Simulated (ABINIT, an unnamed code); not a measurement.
Records of electronic-structure calculations.

```
CdTe (F-43m): zone-centre phonons
1.0
     0.00000    3.20736    3.20736
     3.20736    0.00000    3.20736
     3.20736    3.20736    0.00000
Cd Te
1 1
Direct
  0.00000 0.00000 0.00000
  0.25000 0.25000 0.25000
# method: DFT LDA, scalar-relativistic, plane waves, JTH PAW pseudopotentials
# program: ABINIT 10.8.3
# settings of one run: cutoff 18 Ha, 4×4×4 k-mesh, nonlocal form spherical harmonics, fixed occupations, q point (0, 0, 0), field response on, tolvrs 1.00e-10
# notes: These are harmonic frequencies at zero temperature: anharmonic shifts and linewidths and thermal expansion are left out. Spin-orbit coupling is left out, which can matter for the heavy elements here.
# space group after relaxation: F-43m
# volume per atom: 33.0 Å³
# highest optical zone-centre mode (no LO-TO term): 149.6 cm⁻¹
# highest mode moved by the LO-TO term: 169.3 cm⁻¹
# mean high-frequency dielectric constant: 9.32
# largest Born charge in size (third of the trace): 2.18 e
# mean static dielectric constant: 11.9
# imaginary optical modes at the zone centre (no q mesh in this session): none
```

Measured cost of this study's runs, whether or not they are used above (LDA, CdTe, 2 atoms), on shared hosts:

| program | run | k-mesh | cutoff | hardware | runs | wall time |
| --- | --- | --- | --- | --- | --- | --- |
| unnamed code | SCF | 6×6×6 | 420 eV | 2 threads of Intel Xeon at 2.70GHz | 1 | 2.7 s |
| unnamed code | cell relaxation | 8×8×8 | 420 eV | 2 threads of Intel Xeon at 2.70GHz | 1 | 24 s |

Each time is that of one step. Some steps read the files of earlier runs, which need not all be listed here.

[Host names and launcher messages were left out of these logs when they were recorded.]

[Logs are printed without paths, hosts, clocks, repeated set-up lines and the standing remarks that a program may print on its own settings, such as how far it seeks lower states.]

[Hosts, paths, dates, database ids (printed as entryN), source tags and the programs' standing remarks are cut or masked in the printed files.]
